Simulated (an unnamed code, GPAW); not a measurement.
# Cost against accuracy in the optics of SbP (model structure), part 2 of 2

How far do the settings move the optical read-outs of SbP (model structure)? The cell was made here by substitution or stacking, whether or not such a phase is known. The cell is first relaxed with the unnamed code.

GPAW 26.7.0; DFT, LDA, plane-wave PAW (GPAW data sets), scalar-relativistic, RPA, optical limit.

So far. Step 5 (Dielectric function, RPA): The most distinct maxima of the absorbance of the free sheet, E ∥ x lie at 3.26 and 5.27 eV, the highest at 3.26 eV.  Step 6 (Broadening, 0.5 eV): The static polarisability goes from 4.58 to 4.49 Å and the strongest peak goes from 3.25 to 3.42 eV.

## 7. Scissors of 1 eV

A scissors shift moves all empty bands up rigidly, as a cheap stand-in for the quasiparticle correction.

File df.py:

```python
from gpaw.response.df import DielectricFunction

df = DielectricFunction('full.gpw', frequencies={'type': 'nonlinear', 'domega0': 0.03, 'omega2': 8},
                        ecut=30,
                        eta=0.1,
                        nbands=41,
                        truncation='2D',
                        eshift=1,
                        txt='df.txt')
for direction in ['x']:
    df.get_polarizability(xc='RPA', direction=direction, filename=f'df_{direction}.csv')
```

Started as:

```console
> OMP_NUM_THREADS=1 python df.py
```

Numbers of over 12 decimals in the logs are rounded to 6 here.

Log:

```text
Using integrator: PointIntegrator
NonLinearFrequencyDescriptor(from 0.000 to 48.709 eV, 462 points)
Nonperiodic BCs:  [False False  True]
Using integrator: PointIntegrator
NonLinearFrequencyDescriptor(from 0.000 to 48.709 eV, 462 points)
Nonperiodic BCs:  [False False  True]

Calculating chi0 body with:
    Ground state adapter containing:
    Number of spins: 1
    Number of kpoints: 576
    Number of irreducible kpoints: 61
    Number of completely occupied states: 10
    Number of partially occupied states: 10

    Linear response parametrization:
    q_c: [0.0, 0.0, 0.0]
[...]
Calculating chi0 optical extensions with:
    Ground state adapter containing:
    Number of spins: 1
    Number of kpoints: 576
    Number of irreducible kpoints: 61
    Number of completely occupied states: 10
    Number of partially occupied states: 10

    Linear response parametrization:
    Number of frequency points: 462
    Planewave cutoff: 30.0
    Number of bands: 41
    Number of planewaves: 81
    Broadening (eta): 0.1
Integrating chi0 head and wings.

Symmetries of q_c:
    Direct symmetries (Uq -> q): 6
    Indirect symmetries (TUq -> q): 6
In total 12 allowed symmetries.

61 groups of equivalent kpoints. 89.409722% reduction.

Integral kind: spectral function wings
```

Read-outs, printed or worked out from the files:

- static polarisability along x: 3.617 Å
- strongest absorbance peak: 4.251 eV
- peak absorbance: 27.62 %

The runs together. The absorbance of the free sheet by photon energy; read off at these points:

```
photon energy (eV)  base run (%)  scissors of 1 eV (%)
              0.00             0                     0
              0.50        0.0135               0.00573
              1.00        0.0653                0.0251
              1.50         0.224                0.0668
              2.00          1.69                 0.156
              2.50          5.71                 0.399
              3.00          16.3                  2.55
              3.26          22.8                  4.76
              3.50          15.5                  7.84
              3.81          16.5                  13.6
              4.00          11.9                  20.5
              4.24          12.5                  27.5
              4.50          11.0                  19.2
              5.00          10.9                  14.5
              5.27          12.8                  15.3
              5.50          11.4                  13.2
              6.00          8.17                  12.9
              6.50          4.84                  13.4
              7.00          4.52                  9.57
              7.50          4.72                  5.63
              8.00          3.97                  5.21
              8.50          3.64                  5.43
              9.00          2.55                  4.53
              9.50          3.12                  4.12
             10.00          3.28                  2.88
             10.50          3.05                  3.51
             11.00          2.67                  3.66
             11.50          2.19                  3.38
             12.00          1.82                  2.97
             12.50          1.80                  2.44
             13.00          1.76                  2.03
             13.50          1.26                  2.00
             14.00          1.23                  1.94
             14.50          1.15                  1.40
```

The static polarisability goes from 4.58 to 3.62 Å and the strongest peak goes from 3.25 to 4.25 eV.

## 8. Fewer bands

How many empty bands does the window need?

Edit df.py of step 7 so:

```diff
@@ -5,5 +5,4 @@
                         eta=0.1,
-                        nbands=41,
+                        nbands=20,
                         truncation='2D',
-                        eshift=1,
                         txt='df.txt')
```

Started as:

```console
> OMP_NUM_THREADS=1 python df.py
```

Log:

```text
Using integrator: PointIntegrator
NonLinearFrequencyDescriptor(from 0.000 to 38.846 eV, 431 points)
Nonperiodic BCs:  [False False  True]
Using integrator: PointIntegrator
NonLinearFrequencyDescriptor(from 0.000 to 38.846 eV, 431 points)
Nonperiodic BCs:  [False False  True]

Calculating chi0 body with:
    Ground state adapter containing:
    Number of spins: 1
    Number of kpoints: 576
    Number of irreducible kpoints: 61
    Number of completely occupied states: 10
    Number of partially occupied states: 10

    Linear response parametrization:
    q_c: [0.0, 0.0, 0.0]
[...]
Calculating chi0 optical extensions with:
    Ground state adapter containing:
    Number of spins: 1
    Number of kpoints: 576
    Number of irreducible kpoints: 61
    Number of completely occupied states: 10
    Number of partially occupied states: 10

    Linear response parametrization:
    Number of frequency points: 431
    Planewave cutoff: 30.0
    Number of bands: 20
    Number of planewaves: 81
    Broadening (eta): 0.1
Integrating chi0 head and wings.

Symmetries of q_c:
    Direct symmetries (Uq -> q): 6
    Indirect symmetries (TUq -> q): 6
In total 12 allowed symmetries.

61 groups of equivalent kpoints. 89.409722% reduction.

Integral kind: spectral function wings
```

Read-outs, printed or worked out from the files:

- static polarisability along x: 4.548 Å
- strongest absorbance peak: 3.255 eV
- peak absorbance: 22.53 %

The runs together. The absorbance of the free sheet by photon energy; read off at these points:

```
photon energy (eV)  base run (%)  fewer bands (%)
              0.00             0                0
              0.50        0.0135           0.0134
              1.00        0.0653           0.0647
              1.50         0.224            0.222
              2.00          1.69             1.67
              2.50          5.71             5.67
              3.00          16.3             16.1
              3.26          22.8             22.5
              3.50          15.5             15.5
              3.81          16.5             16.4
              4.00          11.9             11.8
              4.50          11.0             10.9
              5.00          10.9             10.8
              5.27          12.8             12.8
              5.50          11.4             11.6
              6.00          8.17             8.53
              6.50          4.84             5.04
              7.00          4.52                -
              7.50          4.72                -
              8.00          3.97                -
              8.50          3.64                -
              9.00          2.55                -
              9.50          3.12                -
             10.00          3.28                -
             10.50          3.05                -
             11.00          2.67                -
             11.50          2.19                -
             12.00          1.82                -
             12.50          1.80                -
             13.00          1.76                -
             13.50          1.26                -
             14.00          1.23                -
             14.50          1.15                -
```

The static polarisability goes from 4.58 to 4.55 Å and the strongest peak stays at 3.25 eV.

## 9. The ladder

The series side by side:

```
no.                       run  static polarisability along x (Å)  strongest absorbance peak (eV)
  1  dielectric function, RPA                              4.584                           3.251
  2        broadening, 0.5 eV                              4.491                           3.417
  3          scissors of 1 eV                              3.617                           4.251
  4               fewer bands                              4.548                           3.255
```

## 10. Summary of results

- static polarisability along x: 4.58 Å
- strongest absorbance peak: 3.25 eV
- peak absorbance: 22.8 %

What this shows: The static polarisability moves most in “scissors of 1 eV” (-21 %) and “broadening, 0.5 eV” (-2 %). It changes by under 1 % in “fewer bands”. In the base run the highest peak of the absorbance is 22.8 % of normally incident light, at 3.25 eV (E ∥ x, up to 15 eV). Across the runs of step 9 the static polarisability along x runs from 3.62 Å (scissors of 1 eV) to 4.58 Å (dielectric function, RPA). Excitons and phonon-assisted transitions are missing; LDA gaps are as a rule too small, which pulls the onset down and the polarisability up. Spin-orbit coupling is left out although heavy atoms are present. The sum runs over mesh points, so small or evenly spaced maxima can still be ripples of the mesh. GPAW gives the polarisability directly, with the Coulomb interaction cut off across the sheet.

[Machine, clock and banner lines and Python warnings are left out of the logs.]

[Logs are printed without paths, hosts, clocks, repeated set-up lines and the standing remarks that a program may print on its own settings, such as how far it seeks lower states.]

[Hosts, paths, dates, database ids (printed as entryN), source tags and the programs' standing remarks are cut or masked in the printed files.]
